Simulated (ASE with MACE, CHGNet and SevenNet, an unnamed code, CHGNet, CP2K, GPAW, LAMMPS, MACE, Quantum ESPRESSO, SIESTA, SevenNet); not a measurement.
# Glassy 47SiO2-6Al2O3-6FeO-28MgO-6CaO-3Na2O-3K2O (mol %) (87 atoms) in machine-learned potentials

Aim: run glassy 47SiO2-6Al2O3-6FeO-28MgO-6CaO-3Na2O-3K2O (mol %) (87 atoms) in machine-learned potentials and see how near its forces come to a plane-wave reference.

Calculated with ASE with MACE, CHGNet and SevenNet; the method is named at each step.

### Step 1. Set-up

The cell holds 87 atoms: 15 Si, 4 Al, 2 Fe, 9 Mg, 2 Ca, 2 Na, 2 K and 51 O. Its edges and angles: a = 10.375 Å, b = 10.375 Å, c = 10.375 Å, α = 90.0°, β = 90.0°, γ = 90.0°. 87 atoms (15 Si, 4 Al, 2 Fe, 9 Mg, 2 Ca, 2 Na, 2 K, 51 O) placed at random at 2.66 g/cm³, melted at 3000 K for 20 ps at fixed volume with the Buckingham and Coulomb pair potential of Guillot and Sator (Geochim. Cosmochim. Acta 71, 1249 (2007)) with the boron terms of Wang et al. (J. Non-Cryst. Solids 498, 294 (2018)). Quenched from 3000 K to 300 K at 100 K/ps and fixed volume, held 10 ps at zero pressure.

The yardstick, on the same geometry:

```
method                                           : Kohn-Sham DFT, PBE, PAW, plane waves (unnamed code); cutoff 420 eV, Γ point, fermi-dirac smearing of 0.05 eV, spin polarised, started with 2 parallel moments, ending at 8.0 μB in the cell; PAW set soft_2
r.m.s. force component                           : 1.023 eV/Å
longest force                                    : 5.94 eV/Å
pressure                                         : 1.282 GPa
spacing of highest filled and lowest empty level : 0.3116 eV
SCF cycles                                       : 49
time                                             : 53 s on 8 threads of Arm Neoverse V2, shared host
CPU time                                         : 6.8 min
```

### Step 2. MACE MP-0b3 medium potential

Method: machine-learned interatomic potential MACE MP-0b3 medium, trained on PBE(+U) plane-wave data.

Contents of run.py:

```python
import numpy as np
from ase.io import read
import mlip  # loads the published weights by name

atoms = read("structure.xyz")
atoms.calc = mlip.calc("mace-mp-0b3-medium")
energy = atoms.get_potential_energy()
forces = atoms.get_forces()
print(f"energy {energy:.6f} eV")
print("forces (eV/A)")
for i, (a, f) in enumerate(zip(atoms, forces)):
    print(f"{i:4d} {a.symbol:2s} {f[0]:10.5f} {f[1]:10.5f} {f[2]:10.5f}")
stress = -atoms.get_stress(voigt=False) * 160.21766
print("stress (GPa, compression positive)")
for row in stress:
    print(" ".join(f"{x:10.4f}" for x in row))
```

Contents of structure.xyz:

```xyz
87
Lattice="10.37482 0.00000 0.00000 0.00000 10.37482 0.00000 0.00000 0.00000 10.37482" Properties=species:S:1:pos:R:3 pbc="T T T"
Si 10.24607 8.71609 6.49879
Si 8.62334 9.40301 1.41170
Si 2.00639 6.80785 5.53019
Si 6.02362 1.88625 3.73265
Si 0.44539 10.30147 9.68396
Si 2.04716 3.68918 5.86893
Si 6.25197 1.58953 9.57814
Si 5.04019 3.86472 0.69408
Si 0.39819 2.69195 0.43128
Si 7.86297 7.81421 8.20078
Si 7.05986 2.15641 6.57224
Si 2.51807 8.37767 0.38262
Si 2.56517 4.31074 9.67089
Si 5.12547 4.73662 6.50844
Si 8.85719 1.79733 2.81541
Al 6.85039 6.97229 5.06841
Al 9.89488 3.60380 7.87708
Al 5.77763 9.23359 2.71405
Al 1.67740 6.16690 2.65440
Fe 5.65469 8.80615 10.27647
Fe 10.34878 6.52203 8.60176
Mg 3.07759 3.23912 3.06638
Mg 4.16933 6.40780 1.23367
Mg 9.59692 7.00881 3.58471
Mg 3.31299 1.09174 0.33490
Mg 5.07422 5.14425 3.50887
Mg 8.39510 10.36030 8.39396
Mg 3.49050 6.59839 8.24062
Mg 7.99255 9.79974 4.65892
Mg 10.02042 1.30308 6.21742
Ca 9.69786 4.41666 4.94651
Ca 8.16882 5.70771 1.68248
Na 5.46525 9.01769 6.81294
Na 7.29443 4.71058 8.61276
K 2.43310 0.03642 3.71834
K 3.39267 10.34847 7.18788
O 1.12629 1.23263 0.13892
O 7.26601 7.34724 6.77330
O 5.45923 0.46780 3.16588
O 8.38182 0.00923 6.39141
O 6.97105 9.18794 1.36294
O 3.95073 4.86942 10.32886
O 2.09416 2.67629 4.60829
O 2.00566 7.11796 1.27807
O 1.56245 3.85508 0.55038
O 9.50634 2.03056 4.32039
O 7.68712 1.11415 10.05943
O 5.96044 3.17148 9.96284
O 1.91872 5.52335 8.82565
O 0.81536 9.89727 5.95930
O 1.49937 9.00151 9.59972
O 8.57614 2.64579 6.97489
O 7.34454 2.38704 2.86086
O 4.13167 2.69756 1.40454
O 5.15546 5.57927 7.96838
O 0.91942 7.33365 6.57857
[... 27 atom lines left out ...]
O 9.36597 8.39686 7.81691
O 5.59763 5.79880 5.32508
O 3.19659 5.31710 2.74777
O 5.88553 4.88882 1.64576
```

On the command line:

```
OMP_NUM_THREADS=1 python run.py > output.txt
```

Numbers of over 12 decimals in the logs are rounded to 6 here.

What it wrote:

```text
energy -600.076929 eV
forces (eV/A)
   0 Si   -0.15820   -1.07311   -5.66478
   1 Si   -0.21102   -1.11525    0.79117
   2 Si    1.58558   -0.31671    0.66461
   3 Si   -0.06643    0.37046   -0.87177
   4 Si    0.71848    1.51090   -0.71824
   5 Si    2.76649    1.04554   -0.87053
   6 Si    0.54124   -1.29315    0.27051
   7 Si   -1.16386   -1.36251    0.85087
   8 Si    0.64338    1.43117   -2.60016
   9 Si   -1.14470   -2.94719    0.08671
  10 Si   -0.55159   -0.12639    0.97006
  11 Si    0.10049    1.73523    1.83633
  12 Si   -1.17294   -1.93751   -0.65414
  13 Si   -1.77567    1.62140    2.49268
  14 Si    1.12881    0.51906    2.09550
  15 Al    2.31381    0.44289   -0.02455
  16 Al   -0.21534    0.24687   -0.83677
  17 Al    0.44242   -2.44504    0.74619
  18 Al    0.22677   -0.60672    0.92822
  19 Fe   -0.75923    0.53288    0.27484
  20 Fe    0.27729   -0.78948   -0.42846
  21 Mg    0.89542    0.94538   -0.60101
  22 Mg   -0.66192   -0.00269    0.11400
  23 Mg    0.51349    1.63377    1.49133
[...]
79 O    -0.02482   -0.21707   -1.34473
  80 O     0.90952   -0.18018   -0.23312
  81 O    -0.47994    0.49788    0.20892
  82 O    -1.07584    0.58914   -0.38455
  83 O     0.73562    0.40135    2.10114
  84 O    -1.39943   -0.90290   -1.11495
  85 O     1.44616   -1.53785    0.50218
  86 O     0.11235    0.78340   -0.06730
stress (GPa, compression positive)
    2.0990    -1.0078    -0.3423
   -1.0078     0.4410     0.5817
   -0.3423     0.5817     2.1100
```

Banners, paths, timers and routine set-up lines are dropped from the logs unmarked, and long logs keep their key lines alone; longer cuts are marked.

Numbers from this run, and their distance from the reference:

* r.m.s. force component: 0.9826 eV/Å
* r.m.s. difference of force components: 129.8 meV/Å
* longest difference of force vectors: 939 meV/Å
* force difference over r.m.s. force: 12.69 %
* slope of forces against the reference's: 0.9535
* correlation of force components: 0.9924
* pressure: 1.55 GPa
* pressure difference: 0.2681 GPa

Length of the force difference by element (eV/Å):

| element | atoms | mean | most |
| --- | --- | --- | --- |
| Al | 4 | 0.25 | 0.33 |
| Ca | 2 | 0.14 | 0.16 |
| Fe | 2 | 0.51 | 0.94 |
| K | 2 | 0.14 | 0.16 |
| Mg | 9 | 0.16 | 0.31 |
| Na | 2 | 0.097 | 0.10 |
| O | 51 | 0.15 | 0.78 |
| Si | 15 | 0.24 | 0.57 |

The surroundings of Si2, picked at random, nearest first, numbered as they follow in the input and with coordinates relative to it.

| atom | x | y | z | distance (Å) | Fx | Fy | Fz (eV/Å) |
| --- | --- | --- | --- | --- | --- | --- | --- |
| Si2 | 0.00 | 0.00 | 0.00 | 0.00 | -0.21 | -1.12 | 0.79 |
| O72 | 0.57 | -1.41 | 0.58 | 1.63 | -0.44 | -0.17 | -0.35 |
| O79 | 0.93 | 0.34 | -1.32 | 1.65 | -1.42 | -0.69 | 1.12 |
| O41 | -1.65 | -0.22 | -0.05 | 1.67 | 1.05 | 0.49 | -0.38 |
| O65 | 0.14 | 1.14 | 1.25 | 1.70 | 0.03 | -1.12 | -0.42 |
| O47 | -0.94 | 2.09 | -1.73 | 2.87 | 0.28 | -0.02 | -0.37 |
| Si15 | 0.23 | 2.77 | 1.40 | 3.11 | 1.13 | 0.52 | 2.10 |
| Al18 | -2.85 | -0.17 | 1.30 | 3.13 | 0.44 | -2.45 | 0.75 |
| Si5 | 2.20 | 0.90 | -2.10 | 3.17 | 0.72 | 1.51 | -0.72 |

Atoms are counted from 1 here, from 0 in the log.

Forces lie 13 % from the reference's.

### Step 3. CHGNet 0.3.0 potential

Method: machine-learned interatomic potential CHGNet 0.3.0, trained on PBE(+U) plane-wave data.

Changes to run.py since step 2:

```diff
@@ -5,3 +5,3 @@
 atoms = read("structure.xyz")
-atoms.calc = mlip.calc("mace-mp-0b3-medium")
+atoms.calc = mlip.calc("chgnet-0.3.0")
 energy = atoms.get_potential_energy()
```

structure.xyz is that of step 2.

What it wrote:

```text
CHGNet v0.3.0 initialized with 412,525 parameters
CHGNet will run on cpu
energy -641.796692 eV
forces (eV/A)
   0 Si   -0.05840   -0.92474   -5.30954
   1 Si   -0.13467   -1.25403    0.78882
   2 Si    1.61310   -0.44566    0.55409
   3 Si   -0.00713    0.08008   -0.59301
   4 Si    0.68181    1.20334   -0.97039
   5 Si    2.46816    1.00785   -0.68054
   6 Si    0.55115   -1.32112    0.22339
   7 Si   -0.81433   -1.09374    0.56901
   8 Si    0.60853    1.51398   -2.35732
   9 Si   -0.99435   -2.67746    0.08958
  10 Si   -0.49771   -0.11216    0.92668
  11 Si    0.01104    1.50997    1.49703
  12 Si   -1.33150   -1.75730   -0.90932
  13 Si   -1.78002    1.86493    2.52039
  14 Si    1.18694    0.64358    2.20498
  15 Al    1.98764    0.41834    0.07775
  16 Al   -0.19961    0.24982   -0.83076
  17 Al    0.49709   -2.55787    0.72426
  18 Al   -0.09810   -0.62972    0.98910
  19 Fe   -0.74250    0.49699    0.24248
  20 Fe    0.06241   -0.94346   -0.42583
  21 Mg    0.77376    0.77802   -0.36206
  22 Mg   -0.62241    0.20095    0.01525
  23 Mg    0.53500    1.35417    1.37944
[...]
79 O    -0.17810   -0.16826   -1.31745
  80 O     0.83824   -0.19916   -0.35439
  81 O    -0.53128    0.54109    0.18983
  82 O    -1.07108    0.57855   -0.44588
  83 O     0.71383    0.40403    1.90841
  84 O    -1.30926   -0.89864   -1.16524
  85 O     1.42957   -1.49285    0.32868
  86 O     0.04981    0.61119    0.11189
stress (GPa, compression positive)
    1.8749    -1.0308    -0.2406
   -1.0308     0.3014     0.4451
   -0.2406     0.4451     1.5002
```

Compared with the plane-wave run:

```
r.m.s. force component                  : 0.9478 eV/Å
r.m.s. difference of force components   : 168 meV/Å
longest difference of force vectors     : 731.8 meV/Å
force difference over r.m.s. force      : 16.42 %
slope of forces against the reference's : 0.9159
correlation of force components         : 0.9883
pressure                                : 1.226 GPa
pressure difference                     : -0.0564 GPa
```

Against the first run (13 %), the force difference from the reference is 16 %.

### Step 4. SevenNet 0 potential

Method: machine-learned interatomic potential SevenNet 0, trained on PBE(+U) plane-wave data.

Changes to run.py since step 3:

```diff
@@ -5,3 +5,3 @@
 atoms = read("structure.xyz")
-atoms.calc = mlip.calc("chgnet-0.3.0")
+atoms.calc = mlip.calc("7net-0")
 energy = atoms.get_potential_energy()
```

structure.xyz is that of step 3.

What it wrote:

```text
energy -600.630432 eV
forces (eV/A)
   0 Si   -0.03247   -0.97823   -5.53829
   1 Si   -0.24404   -1.06708    0.73033
   2 Si    1.57746   -0.34598    0.68493
   3 Si   -0.12815    0.30194   -0.84031
   4 Si    0.67421    1.59475   -0.92035
   5 Si    2.76129    1.15966   -0.80612
   6 Si    0.75509   -1.33394    0.30081
   7 Si   -1.02267   -1.36184    0.71022
   8 Si    0.71664    1.48500   -2.79476
   9 Si   -1.05414   -3.03517   -0.00998
  10 Si   -0.49978   -0.13159    1.09655
  11 Si    0.03624    1.95355    1.85514
  12 Si   -1.31209   -2.28010   -0.88961
  13 Si   -1.86313    1.70077    2.62999
  14 Si    1.31143    0.50923    2.14996
  15 Al    2.34456    0.50805    0.15676
  16 Al   -0.26344    0.32495   -0.75962
  17 Al    0.47456   -2.57587    0.72562
  18 Al    0.05937   -0.64503    1.12719
  19 Fe   -0.70235    0.54354    0.34340
  20 Fe    0.09130   -0.78780   -0.63153
  21 Mg    0.87325    0.89570   -0.51869
  22 Mg   -0.62578    0.06303   -0.07897
  23 Mg    0.46007    1.59564    1.48743
[...]
79 O    -0.11838   -0.18646   -1.40068
  80 O     0.90547   -0.22610   -0.28584
  81 O    -0.47316    0.51329    0.25657
  82 O    -1.03034    0.57508   -0.37969
  83 O     0.44830    0.48088    2.15117
  84 O    -1.42511   -0.97678   -1.20837
  85 O     1.46786   -1.50105    0.37979
  86 O     0.01945    0.71204   -0.01752
stress (GPa, compression positive)
    2.0613    -1.0882    -0.3574
   -1.0882     0.4260     0.4498
   -0.3574     0.4498     1.7360
```

Against the reference:

* r.m.s. force component: 1 eV/Å
* r.m.s. difference of force components: 110.1 meV/Å
* longest difference of force vectors: 790.3 meV/Å
* force difference over r.m.s. force: 10.76 %
* slope of forces against the reference's: 0.9726
* correlation of force components: 0.9943
* pressure: 1.408 GPa
* pressure difference: 0.1259 GPa

Against the first run (13 %), the force difference from the reference is 11 %.

### Step 5. Side by side

Differences are against the plane-wave reference, forces as r.m.s. over components; share is that over the reference's r.m.s. force, slope the least-squares factor from reference forces to these. Total energies of different programs have different zeros and aren't compared.

| run | Δ force, r.m.s. (meV/Å) | share (%) | slope | Δ pressure (GPa) | cores | CPU time | memory (GiB) |
| --- | --- | --- | --- | --- | --- | --- | --- |
| reference | - | - | - | - | 8 | 6.8 min | 2.6 |
| MACE MP-0b3 medium potential | 130 | 12.7 | 0.954 | 0.268 | 1 | - | - |
| CHGNet 0.3.0 potential | 168 | 16.4 | 0.916 | -0.0564 | 1 | - | - |
| SevenNet 0 potential | 110 | 10.8 | 0.973 | 0.126 | 1 | - | - |

CPU time is summed over cores on a shared host, where runs went side by side, so it is rough. Memory under MPI is the largest rank's times the ranks.

### Step 6. Outcome

```yaml
nearest_in_forces: SevenNet 0 potential, 11 %
```

Machine-learned potentials differ by 11 % (SevenNet 0 potential) to 16 % (CHGNet 0.3.0 potential); they were trained on other programs' data, the PBE(+U) sets with a Hubbard term on some transition metals in oxides and fluorides. Machine-learned potentials mimic data converged in k, so the reference's own k-point error enters their differences. In the spin-polarised runs the search for a state of lower energy was switched off. The quench rate of 100 K/ps is many orders above laboratory rates, so the cell is likely richer in defects and strain than a real sample. The network of bonds at the start is that of the classical potential that made the cell, and needn't be the one that DFT or experiment would give. The run was spin polarised, started with 2 parallel moments, ending at 8.0 μB in the cell; that starting order needn't be the real material's, and it bears on forces, charges and levels. With open d shells in the cell, the level spacing can be one between d levels of these ions, not the gap of the host. Without a Hubbard term or exact exchange, open shells on Fe are likely too delocalised. The electronic-structure runs sample only Γ, in a cell whose shortest periodic width is 10 Å.

[Also dropped from logs without a mark: logging warnings of Python, and SIESTA's first energy breakdown and zero terms.]

[Logs are printed without paths, hosts, clocks, repeated set-up lines and the standing remarks that a program may print on its own settings, such as how far it seeks lower states.]

[Hosts, paths, dates, database ids (printed as entryN), source tags and the programs' standing remarks are cut or masked in the printed files.]

[This study's Quantum ESPRESSO runs used version 7.5.]
